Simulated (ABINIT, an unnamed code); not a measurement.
# MgTe (F-43m): G0W0 on several meshes in ABINIT, part 2 of 2

Wanted: mesh dependence and cost of G0W0 for MgTe (F-43m).

ABINIT 10.8.3; LDA and many-body steps on it, plane waves. Known limits of the many-body steps: not at the basis limit; exchange with frozen shells missing; no spin-orbit coupling; coarse k mesh.

So far. Step 4 (4×4×4): The gap on the mesh goes from 2.18 eV to 3.74 eV, a correction of +1.56 eV. Step 5 (Empty states on the mesh, 2×2×2 mesh, 61 bands): On this mesh the gap is 2.177 eV.

### 7. 2×2×2

This step: G0W0 on LDA, plane waves, norm-conserving pseudopotentials.

File run.abi:

```
acell 3*1.0 Angstrom
rprim 
  -0.000000000000 3.231998823900 3.231998823900
  3.231998823900 -0.000000000000 3.231998823900
  3.231998823900 3.231998823900 -0.000000000000
ntypat 2
znucl 12 52
natom 2
typat 1 2
xred 
  0.000000000000 0.000000000000 0.000000000000
  0.750000000000 0.750000000000 0.750000000000
pp_dirpath "pseudos"
pseudos "Mg.upf, Te.upf"
ecut 38
ngkpt 2 2 2
nshiftk 1
shiftk 0 0 0
kptopt 1
chksymbreak 0
istwfk *1
occopt 1
irdwfk 1
optdriver 4
nband 57
gwcalctyp 0
ecutsigx 38
symsigma 1
nkptgw 1
kptgw 
  0.0000000000 0.0000000000 0.0000000000
bdgw 
  11 17
ecuteps 4.2
irdscr 1
ppmodel 1
indata_prefix "in"
outdata_prefix "out"
tmpdata_prefix "tmp"
```

Run with:

```sh
OMP_NUM_THREADS=1 mpirun -n 4 abinit run.abi > log
```

Numbers of over 12 decimals in the logs are rounded to 6 here.

The log of the run:

```text
.Version 10.8.3 of ABINIT. v10.8.2 released Aug 2026.

 Symmetries : space group F-4 3 m (#216); Bravais cF (face-center cubic)
[... echo of the input left out ...]
== DATASET  1 ==================================================================
-   mpi_nproc: 4, omp_nthreads: 1 (-1 if OMP is not activated)

--- !DatasetInfo
iteration_state: {dtset: 1, }
dimensions: {natom: 2, nkpt: 3, mband: 57, nsppol: 1, nspinor: 1, nspden: 1, mpw: 5120, }
cutoff_energies: {ecut:  38.0, pawecutdg:  -1.0, }
electrons: {nelect:   2.60000000E+01, charge:   0.00000000E+00, occopt:   1.00000000E+00, tsmear:   1.00000000E-02, }

 SIGMA: Calculation of the GW corrections

 Based on a program developped by R.W. Godby, V. Olevano, G. Onida, and L. Reining.
 Incorporated in ABINIT by V. Olevano, G.-M. Rignanese, and M. Torrent.
.Using double precision arithmetic ; gwpc =  8

[... cell and pseudopotentials left out ...]
--------------------------------------------------------------------------------

 ==== K-mesh for the wavefunctions ====
 Number of points in the irreducible wedge :     3
[... list of points left out ...]
 Together with 24 symmetry operations and time-reversal symmetry
 yields     8 points in the full Brillouin Zone.

 ==== Q-mesh for screening function ====
 Number of points in the irreducible wedge :     3
[... list of points left out ...]
 Together with 24 symmetry operations and time-reversal symmetry
 yields     8 points in the full Brillouin Zone.

 vcoul_init : cutoff-mode = AUXILIARY_FUNCTION
 q-points for optical limit:   1
     1)      0.000010    0.000020    0.000030
 setmesh: FFT mesh size selected  =    48x   48x   48
          total number of points  =       110592

 Number of electrons calculated from density =   26.0000; Expected =   26.0000
[...]
number of q-points in BZ                            8
 number of frequencies for dSigma/dE                 9
 frequency step for dSigma/dE [eV]                0.25
 number of omega for Sigma on real axis              0
 max omega for Sigma on real axis  [eV]           0.00
 zcut for avoiding poles [eV]                     0.10

 EPSILON^-1 parameters (SCR file):
 dimension of the eps^-1 matrix on file            169
 dimension of the eps^-1 matrix used               169
 number of plane-waves for wavefunctions          5029
 number of bands                                    57
 number of q-points in IBZ                           3
 number of frequencies                               2
 number of real frequencies                          1
 number of imag frequencies                          1

 matrix elements of self-energy operator (all in [eV])

 Perturbative Calculation

--- !SelfEnergy_ee
iteration_state: {dtset: 1, }
kpoint     : [   0.000,    0.000,    0.000, ]
spin       : 1
KS_gap     :    2.177
QP_gap     :    3.678
Delta_QP_KS:    1.501
data: !SigmaeeData |
     Band     E0 <VxcDFT>   SigX SigC(E0)      Z dSigC/dE  Sig(E)    E-E0       E
       11   1.467 -12.086 -15.013   2.188   0.797  -0.254 -12.675  -0.589   0.878
       12   1.467 -12.086 -15.013   2.188   0.797  -0.254 -12.675  -0.589   0.878
       13   1.467 -12.086 -15.013   2.188   0.797  -0.254 -12.675  -0.589   0.878
       14   3.644  -9.749  -5.183  -3.446   0.814  -0.229  -8.838   0.911   4.555
       15   6.878  -9.123  -4.098  -3.678   0.803  -0.245  -8.041   1.082   7.960
       16   6.878  -9.123  -4.098  -3.678   0.803  -0.245  -8.041   1.082   7.960
       17   6.878  -9.123  -4.098  -3.678   0.803  -0.245  -8.041   1.082   7.960

== END DATASET(S) ==============================================================
================================================================================

 -outvars: echo values of variables after computation  --------
           etotal      0.0000000000E+00
            nband          57
             nkpt           3
          spgroup         216
 [... the other variables as echoed above ...]

 Calculation completed.
```

Numbers from this step:

| Item | Value |
| --- | --- |
| G0W0 gap on the points computed | 3.677 eV |
| starting gap on the mesh | 2.177 eV |
| k of the valence top | 0, 0, 0 |
| k of the conduction bottom | 0, 0, 0 |
| Z at the valence top | 0.797 |
| Z at the conduction bottom | 0.814 |
| least direct G0W0 gap on the computed points | 3.677 eV |

Against G0W0 in ABINIT (4×4×4 mesh, 57 bands, screening to 114.3 eV, Godby-Needs plasmon pole), the gap moves by −0.065 eV.

### 8. Side by side

| run | mesh | bands | screening cutoff (eV) | DFT gap (eV) | gap on the mesh (eV) | direct (eV) | ε∞ used |
| --- | --- | --- | --- | --- | --- | --- | --- |
| 4×4×4 | 4×4×4 | 57 | 114.3 | 2.177 | 3.742 | 3.742 | 6.70 |
| 2×2×2 | 2×2×2 | 57 | 114.3 | 2.177 | 3.677 | 3.677 | 15.68 |

### 9. What came out

| Item | Value |
| --- | --- |
| 4×4×4 | 3.742 eV |
| 2×2×2 | 3.677 eV |
| known limits | not at the basis limit; exchange with frozen shells missing; no spin-orbit coupling; coarse k mesh |

**Reading.** 2×2×2: −0.065 eV against 4×4×4. Bands and cutoff are finite, so the gap is not at the basis limit. The miss can reach some tenths of an eV and take either sign; the mesh is an error of its own. In the G0W0 runs levels were corrected at 1 k point alone, so a gap called «on the mesh» is the least over those, and an edge elsewhere would be missed. The norm-conserving file of at least one element keeps a d shell over frozen s and p shells of the same row. Exchange with those shells is missing from the self-energy, an error of 0.3 to 0.9 eV in cases checked, whose sign depends on which edge lies on those atoms. The many-body steps are scalar-relativistic: spin-orbit coupling is not in them.

[Paths, hosts, dates, memory and timing lines, banners, echoed tables and standing remarks are left out of the program output.]

[Logs are printed without paths, hosts, clocks, repeated set-up lines and the standing remarks that a program may print on its own settings, such as how far it seeks lower states.]

[Runs of the session that timed out or met a known fault of the program may be left out.]

[Hosts, paths, dates, database ids (printed as entryN), source tags and the programs' standing remarks are cut or masked in the printed files.]

[G0W0 gaps are taken among the corrected bands and points alone; a level outside them can change the order at an edge.]

[Where the unnamed code stands beside ABINIT at settings called matched, ABINIT's density can come from a denser mesh and the files from another edition; pairs whose starting gaps differed by over 0.03 eV were left out, so agreement reads better than it is.]
